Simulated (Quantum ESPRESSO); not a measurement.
# Monolayer GaS, strain +4 %: surface electronic structure, part 3 of 4

Aim: the bands that angle-resolved photoemission would see on monolayer GaS, strain +4 %, and the vacuum level.

Quantum ESPRESSO 7.5; DFT, PBEsol, plane waves, ultrasoft GBRV pseudopotentials, scalar-relativistic.

So far, gap on the k-mesh (eV): step 3 (relaxing the atoms) 1.59.

## (4) Self-consistent run

The self-consistent run comes first.

Contents of scf.in:

```
&control
  calculation = 'scf'
  prefix = 'pes'
  outdir = './tmp'
  pseudo_dir = './pp'
  tprnfor = .true.
/
&system
  ibrav = 0
  nat = 4
  ntyp = 2
  ecutwfc = 40.0
  ecutrho = 200.0
  occupations = 'smearing'
  nbnd = 33
  smearing = 'fd'
  degauss = 0.00147
/
&electrons
  conv_thr = 2.4e-08
  mixing_beta = 0.3
  electron_maxstep = 120
  mixing_mode = 'local-TF'
/
ATOMIC_SPECIES
S 32.0600 s_pbesol_v1.4.uspp.F.UPF
Ga 69.7230 ga_pbesol_v1.4.uspp.F.UPF
CELL_PARAMETERS angstrom
 3.728400040 0.000000000 0.000000000
 -1.864200020 3.228887650 0.000000000
 0.000000000 0.000000000 19.649999270
ATOMIC_POSITIONS crystal
S 0.666666670 0.333333330 0.612748830
Ga 0.333333330 0.666666670 0.561840490
Ga 0.333333330 0.666666670 0.438159510
S 0.666666670 0.333333330 0.387251170
K_POINTS automatic
12 12 1 0 0 0
```

Launch:

```console
$ OMP_NUM_THREADS=1 mpirun -n 4 pw.x -nk 4 -in scf.in > scf.out
```

The log of the run:

```text
[banner, memory and clock lines left out]
Program PWSCF v.7.5 starts

          URL

     Message from routine setup:
     using ibrav=0 with symmetry is DISCOURAGED, use correct ibrav instead

     G-vector sticks info

     bravais-lattice index     =            0
     lattice parameter (alat)  =       7.0457  a.u.
     unit-cell volume          =    1596.3737 (a.u.)^3
     number of atoms/cell      =            4
     number of atomic types    =            2
     number of electrons       =        50.00
     number of Kohn-Sham states=           33
     kinetic-energy cutoff     =      40.0000  Ry
     charge density cutoff     =     200.0000  Ry
     scf convergence threshold =      2.4E-08
     mixing beta               =       0.3000
     number of iterations used =            8  local-TF  mixing
     Exchange-correlation= SLA  PW   PSX  PSC
                           (   1   4  10   8   0   0   0)

     celldm(1)=   7.045655  celldm(2)=   0.000000  celldm(3)=   0.000000
     celldm(4)=   0.000000  celldm(5)=   0.000000  celldm(6)=   0.000000

     crystal axes: (cart. coord. in units of alat)
               a(1) = (   1.000000   0.000000   0.000000 )
               a(2) = (  -0.500000   0.866025   0.000000 )
               a(3) = (   0.000000   0.000000   5.270357 )

     reciprocal axes: (cart. coord. in units 2 pi/alat)
               b(1) = (  1.000000  0.577351 -0.000000 )
               b(2) = (  0.000000  1.154701  0.000000 )
               b(3) = (  0.000000 -0.000000  0.189740 )

     PseudoPot. # 1 for S  read from file:
     ./pp/s_pbesol_v1.4.uspp.F.UPF
     Pseudo is Ultrasoft + core correction, Zval =  6.0
     Generated by new atomic code, or converted to UPF format
     Using radial grid of  907 points,  6 beta functions with:
                l(1) =   0
                l(2) =   0
                l(3) =   1
                l(4) =   1
                l(5) =   2
                l(6) =   2
     Q(r) pseudized with  8 coefficients,  rinner =    1.300   1.300   1.300
                                                       1.300   1.300

     PseudoPot. # 2 for Ga read from file:
     ./pp/ga_pbesol_v1.4.uspp.F.UPF
     Pseudo is Ultrasoft + core correction, Zval = 19.0
     Generated by new atomic code, or converted to UPF format
     Using radial grid of  871 points,  6 beta functions with:
                l(1) =   0
                l(2) =   0
                l(3) =   1
                l(4) =   1
                l(5) =   2
                l(6) =   2
     Q(r) pseudized with  8 coefficients,  rinner =    1.250   1.250   1.250
                                                       1.250   1.250

     atomic species   valence    mass     pseudopotential
     S                 6.00    32.06000     S ( 1.00)
     Ga               19.00    69.72300     Ga( 1.00)

     12 Sym. Ops. (no inversion) found

   Cartesian axes

     site n.     atom                  positions (alat units)
         1        S      tau(   1) = (   0.5000000   0.2886750   3.2294051  )
         2        Ga     tau(   2) = (  -0.0000000   0.5773500   2.9611000  )
         3        Ga     tau(   3) = (  -0.0000000   0.5773500   2.3092570  )
         4        S      tau(   4) = (   0.5000000   0.2886750   2.0409519  )

     number of k points=    19  Fermi-Dirac smearing, width (Ry)=  0.0015
                       cart. coord. in units 2pi/alat
        k(    1) = (   0.0000000   0.0000000   0.0000000), wk =   0.0138889
        k(    2) = (   0.0000000   0.0962251   0.0000000), wk =   0.0833333
        k(    3) = (   0.0000000   0.1924502   0.0000000), wk =   0.0833333
        k(    4) = (   0.0000000   0.2886753   0.0000000), wk =   0.0833333
        k(    5) = (   0.0000000   0.3849004   0.0000000), wk =   0.0833333
        k(    6) = (   0.0000000   0.4811254   0.0000000), wk =   0.0833333
        k(    7) = (   0.0000000  -0.5773505   0.0000000), wk =   0.0416667
        k(    8) = (   0.0833333   0.1443376   0.0000000), wk =   0.0833333
        k(    9) = (   0.0833333   0.2405627   0.0000000), wk =   0.1666667
        k(   10) = (   0.0833333   0.3367878   0.0000000), wk =   0.1666667
        k(   11) = (   0.0833333   0.4330129   0.0000000), wk =   0.1666667
        k(   12) = (   0.0833333   0.5292380   0.0000000), wk =   0.1666667
        k(   13) = (   0.1666667   0.2886753   0.0000000), wk =   0.0833333
        k(   14) = (   0.1666667   0.3849004   0.0000000), wk =   0.1666667
        k(   15) = (   0.1666667   0.4811254   0.0000000), wk =   0.1666667
        k(   16) = (   0.1666667   0.5773505   0.0000000), wk =   0.0833333
        k(   17) = (   0.2500000   0.4330129   0.0000000), wk =   0.0833333
        k(   18) = (   0.2500000   0.5292380   0.0000000), wk =   0.1666667
        k(   19) = (   0.3333333   0.5773505   0.0000000), wk =   0.0277778

     Dense  grid:    76115 G-vectors     FFT dimensions: (  32,  32, 180)

     Smooth grid:    54515 G-vectors     FFT dimensions: (  30,  30, 150)

     Initial potential from superposition of free atoms

     starting charge      47.9999, renormalised to      50.0000

     negative rho (up, down):  2.450E-03 0.000E+00
     Starting wfcs are   32 randomized atomic wfcs +    1 random wfcs

     per-process dynamical memory:    67.8 Mb

     Self-consistent Calculation

     iteration #  1     ecut=    40.00 Ry     beta= 0.30
     Davidson diagonalization with overlap
     ethr =  1.00E-02,  avg # of iterations =  7.7

     negative rho (up, down):  2.982E-03 0.000E+00

     total energy              =    -878.53178015 Ry
     estimated scf accuracy    <       9.55716087 Ry

     iteration #  2     ecut=    40.00 Ry     beta= 0.30
     Davidson diagonalization with overlap
     ethr =  1.00E-02,  avg # of iterations =  1.5

     negative rho (up, down):  1.014E-02 0.000E+00

     total energy              =    -877.88178241 Ry
     estimated scf accuracy    <       2.73877029 Ry

     iteration #  3     ecut=    40.00 Ry     beta= 0.30
     Davidson diagonalization with overlap
     ethr =  5.48E-03,  avg # of iterations =  2.0

     negative rho (up, down):  2.566E-02 0.000E+00

     total energy              =    -878.10725319 Ry
     estimated scf accuracy    <       0.28010984 Ry

     iteration #  4     ecut=    40.00 Ry     beta= 0.30
     Davidson diagonalization with overlap
     ethr =  5.60E-04,  avg # of iterations =  6.5

     negative rho (up, down):  3.268E-02 0.000E+00

     total energy              =    -878.14754291 Ry
     estimated scf accuracy    <       0.12821345 Ry

     iteration #  5     ecut=    40.00 Ry     beta= 0.30
[...]
total energy              =    -878.18810422 Ry
     estimated scf accuracy    <       0.00523004 Ry

     iteration #  8     ecut=    40.00 Ry     beta= 0.30
     Davidson diagonalization with overlap
     ethr =  1.05E-05,  avg # of iterations =  6.0

     negative rho (up, down):  1.950E-02 0.000E+00

     total energy              =    -878.18419571 Ry
     estimated scf accuracy    <       0.00529281 Ry

     iteration #  9     ecut=    40.00 Ry     beta= 0.30
     Davidson diagonalization with overlap
     ethr =  1.05E-05,  avg # of iterations =  7.5

     negative rho (up, down):  1.295E-02 0.000E+00

     total energy              =    -878.18530530 Ry
     estimated scf accuracy    <       0.00065379 Ry

     iteration # 10     ecut=    40.00 Ry     beta= 0.30
     Davidson diagonalization with overlap
     ethr =  1.31E-06,  avg # of iterations =  9.9

     negative rho (up, down):  4.088E-03 0.000E+00

     total energy              =    -878.18377476 Ry
     estimated scf accuracy    <       0.00382285 Ry

     iteration # 11     ecut=    40.00 Ry     beta= 0.30
     Davidson diagonalization with overlap
     ethr =  1.31E-06,  avg # of iterations =  8.8

     negative rho (up, down):  1.730E-03 0.000E+00

     total energy              =    -878.18513056 Ry
     estimated scf accuracy    <       0.00052294 Ry

     iteration # 12     ecut=    40.00 Ry     beta= 0.30
     Davidson diagonalization with overlap
     ethr =  1.05E-06,  avg # of iterations =  7.3

     negative rho (up, down):  5.627E-04 0.000E+00

     total energy              =    -878.18498297 Ry
     estimated scf accuracy    <       0.00024574 Ry

     iteration # 13     ecut=    40.00 Ry     beta= 0.30
     Davidson diagonalization with overlap
     ethr =  4.91E-07,  avg # of iterations =  8.6

     negative rho (up, down):  4.808E-04 0.000E+00

     total energy              =    -878.18504942 Ry
     estimated scf accuracy    <       0.00000362 Ry

     iteration # 14     ecut=    40.00 Ry     beta= 0.30
     Davidson diagonalization with overlap
     ethr =  7.24E-09,  avg # of iterations =  4.8

     negative rho (up, down):  4.270E-04 0.000E+00

     total energy              =    -878.18504508 Ry
     estimated scf accuracy    <       0.00000515 Ry

     iteration # 15     ecut=    40.00 Ry     beta= 0.30
     Davidson diagonalization with overlap
     ethr =  7.24E-09,  avg # of iterations =  2.0

     negative rho (up, down):  3.640E-04 0.000E+00

     total energy              =    -878.18504609 Ry
     estimated scf accuracy    <       0.00000089 Ry

     iteration # 16     ecut=    40.00 Ry     beta= 0.30
     Davidson diagonalization with overlap
     ethr =  1.79E-09,  avg # of iterations =  2.6

     negative rho (up, down):  3.574E-04 0.000E+00

     total energy              =    -878.18504630 Ry
     estimated scf accuracy    <       0.00000017 Ry

     iteration # 17     ecut=    40.00 Ry     beta= 0.30
     Davidson diagonalization with overlap
     ethr =  3.32E-10,  avg # of iterations =  2.0

     negative rho (up, down):  3.520E-04 0.000E+00

     End of self-consistent calculation

          k = 0.0000 0.0000 0.0000 (  6753 PWs)   bands (ev):

   -95.1493 -95.1493 -95.1481 -95.1481 -95.1195 -95.1035 -15.9691 -15.8114
   -15.8114 -15.7457 -15.7457 -15.7356 -15.7356 -15.6525 -15.5792 -15.5792
   -14.8255 -14.4943  -7.4201  -4.5789  -2.8907  -2.8907  -2.7636  -2.7636
    -1.6030   0.1299   1.2734   3.0985   3.0985   4.1191   4.2729   4.3866
     5.1166

          k = 0.0000 0.0962 0.0000 (  6753 PWs)   bands (ev):

   -95.1494 -95.1493 -95.1480 -95.1479 -95.1195 -95.1036 -15.9698 -15.8279
   -15.8101 -15.7802 -15.7422 -15.7373 -15.7336 -15.6331 -15.5796 -15.5712
   -14.7446 -14.4265  -7.3915  -4.6182  -3.3623  -3.1880  -2.9932  -2.8524
    -1.4990   0.5643   1.6083   2.8187   3.2444   4.1152   4.2217   4.4541
     5.2035

          k = 0.0000 0.1925 0.0000 (  6798 PWs)   bands (ev):

   -95.1495 -95.1495 -95.1481 -95.1480 -95.1196 -95.1037 -15.9750 -15.8616
   -15.8378 -15.8072 -15.7418 -15.7327 -15.7272 -15.6198 -15.5807 -15.5449
   -14.5205 -14.2335  -7.3503  -4.9720  -4.2105  -3.7171  -3.2501  -3.0775
    -1.4648   1.2111   1.7108   2.9322   3.5799   3.8808   4.4752   4.7081
     5.3939

          k = 0.0000 0.2887 0.0000 (  6800 PWs)   bands (ev):

   -95.1496 -95.1494 -95.1482 -95.1479 -95.1196 -95.1036 -15.9912 -15.8903
   -15.8866 -15.8047 -15.7480 -15.7195 -15.7168 -15.6194 -15.5822 -15.5145
   -14.1938 -13.9456  -7.4548  -5.8140  -4.8513  -3.7372  -3.5589  -3.3525
    -1.6355   1.2103   1.3655   3.5004   3.8701   3.8832   4.8960   5.0071
     5.7265

          k = 0.0000 0.3849 0.0000 (  6808 PWs)   bands (ev):

[...]
6.3513

          k = 0.0000 0.4811 0.0000 (  6810 PWs)   bands (ev):

[...]
7.0423

          k = 0.0000-0.5774 0.0000 (  6816 PWs)   bands (ev):

[...]
7.0656

          k = 0.0833 0.1443 0.0000 (  6755 PWs)   bands (ev):

[...]
5.3448

          k = 0.0833 0.2406 0.0000 (  6806 PWs)   bands (ev):

[...]
5.2350

          k = 0.0833 0.3368 0.0000 (  6811 PWs)   bands (ev):

[...]
5.8527

          k = 0.0833 0.4330 0.0000 (  6843 PWs)   bands (ev):

[...]
6.4402

          k = 0.0833 0.5292 0.0000 (  6842 PWs)   bands (ev):

[...]
7.2469

          k = 0.1667 0.2887 0.0000 (  6803 PWs)   bands (ev):

[...]
5.5686

          k = 0.1667 0.3849 0.0000 (  6824 PWs)   bands (ev):

[...]
6.2238

          k = 0.1667 0.4811 0.0000 (  6829 PWs)   bands (ev):

[...]
6.5531

          k = 0.1667 0.5774 0.0000 (  6849 PWs)   bands (ev):

[...]
7.2644

          k = 0.2500 0.4330 0.0000 (  6837 PWs)   bands (ev):

[...]
6.0986

          k = 0.2500 0.5292 0.0000 (  6851 PWs)   bands (ev):

   -95.1496 -95.1495 -95.1486 -95.1483 -95.1198 -95.1035 -16.0368 -15.9662
   -15.8988 -15.8158 -15.7457 -15.7071 -15.6987 -15.6119 -15.5964 -15.4686
   -13.2122 -13.0906  -8.3673  -7.3603  -5.6043  -5.1645  -4.0068  -3.1335
    -2.7884   1.3676   2.1352   3.3672   4.3816   4.4503   5.5088   6.5630
     6.6440

          k = 0.3333 0.5774 0.0000 (  6879 PWs)   bands (ev):

   -95.1496 -95.1496 -95.1486 -95.1485 -95.1199 -95.1035 -16.0377 -15.9687
   -15.8989 -15.8179 -15.7428 -15.7098 -15.6986 -15.6052 -15.6029 -15.4672
   -13.1447 -13.0332  -8.3858  -7.3721  -5.8201  -5.3886  -3.8100  -3.0897
    -2.9491   1.2543   2.2402   3.4812   4.4748   4.8920   5.7784   6.5960
     6.8591

     the Fermi energy is    -0.5680 ev

!    total energy              =    -878.18504630 Ry
     estimated scf accuracy    <       0.00000002 Ry
     smearing contrib. (-TS)   =      -0.00000000 Ry
     internal energy E=F+TS    =    -878.18504630 Ry

     The total energy is F=E-TS. E is the sum of the following terms:
     one-electron contribution =   -3134.43054509 Ry
     hartree contribution      =    1568.67193944 Ry
     xc contribution           =    -112.62401156 Ry
     ewald contribution        =     800.19757091 Ry

     convergence has been achieved in  17 iterations

     negative rho (up, down):  3.520E-04 0.000E+00

     Forces acting on atoms (cartesian axes, Ry/au):

     atom    1 type  1   force =     0.00000000   -0.00000000    0.00299938
     atom    2 type  2   force =     0.00000000    0.00000000   -0.00063907
     atom    3 type  2   force =     0.00000000    0.00000000    0.00063907
     atom    4 type  1   force =     0.00000000   -0.00000000   -0.00299938

     Total force =     0.004337     Total SCF correction =     0.001317
     SCF correction compared to forces is large: reduce conv_thr to get better values

     XML data file, charge density, pseudopotentials, collected wavefunctions

                                        0.00s GPU  (     433 calls)
```

The job ended after 43 s (4 MPI ranks of Arm Neoverse V2, shared host).

Numbers from this step:

* free energy: -11948.3162 eV
* Fermi energy: -0.5680 eV
* gap on the k-mesh: 1.580 eV

## (5) Planar potential and vacuum level

pp.x writes the bare plus Hartree potential and average.x takes its planar mean, whose flat part in the vacuum is the vacuum level.

Contents of pp.in:

```
&inputpp
  prefix = 'pes'
  outdir = './tmp'
  filplot = 'v.dat'
  plot_num = 11
/
```

Contents of average.in:

```
1
v.dat
1.0
400
3
3.779
```

Launch:

```console
$ OMP_NUM_THREADS=1 pp.x -in pp.in > pp.out
$ OMP_NUM_THREADS=1 average.x < average.in > average.out
```

The log of the run:

```text
[banner, memory and clock lines left out]
Program POST-PROC v.7.5 starts

          URL

     ./tmp/pes.save/

     IMPORTANT: XC functional enforced from input :
     Exchange-correlation= PBESOL
                           (   1   4  10   8   0   0   0)
     Any further DFT definition will be discarded
     Please, verify this is what you really want

     G-vector sticks info

     negative rho (up, down):  3.520E-04 0.000E+00

     Calling punch_plot, plot_num =  11
     Writing data to file  v.dat
     Message from routine chdens:
     namelist plot not found or invalid, exiting
```

It took 2 s on 1 MPI rank.

This step gave:

| Item | Value |
| --- | --- |
| ionisation potential, upper face | 6.019 eV |
| upper vacuum level less the lowest empty level (Kohn–Sham affinity) | 4.439 eV |
| ionisation potential, lower face | 6.019 eV |

From the valence-band maximum. The planar mean, electrostatic potential by z:

z (Å), planar mean, electrostatic potential (eV) and a bar from the least value:
```
      0.0        6.0 ##############################
      0.5        6.0 ##############################
      1.0        6.0 ##############################
      1.5        6.0 ##############################
      2.0        6.0 ##############################
      2.5        6.0 ##############################
      3.0        6.0 ##############################
      3.5        6.0 ##############################
      4.0        6.0 ##############################
      4.5        6.0 ##############################
      5.0        6.0 ##############################
      5.5        6.0 ##############################
      6.0        5.7 ##############################
      6.5        4.7 ############################
      7.0        0.1 ###################
      7.5       -9.2 ##
      8.0       -9.7 #
      8.5       -8.3 ####
      9.0       -4.5 ###########
      9.5        1.8 ######################
     10.0        2.6 ########################
     10.5       -2.3 ###############
     11.0       -7.7 #####
     11.5       -9.1 ##
     12.0      -10.3 
     12.5       -2.9 ##############
     13.0        4.0 ##########################
     13.5        5.6 #############################
     14.0        5.9 ##############################
     14.5        6.0 ##############################
     15.0        6.0 ##############################
     15.5        6.0 ##############################
     16.0        6.0 ##############################
     16.5        6.0 ##############################
     17.0        6.0 ##############################
     17.5        6.0 ##############################
     18.0        6.0 ##############################
     18.5        6.0 ##############################
     19.0        6.0 ##############################
     19.5        6.0 ##############################
```

(Continued in part 4 of 4.)

[Logs are printed without paths, hosts, clocks, repeated set-up lines and the standing remarks that a program may print on its own settings, such as how far it seeks lower states.]

[Hosts, paths, dates, database ids (printed as entryN), source tags and the programs' standing remarks are cut or masked in the printed files.]

[Maps of the electrostatic potential energy from the unnamed code leave out the sawtooth potential of an applied field or a dipole correction, so their vacuum need not be flat; work functions include it.]
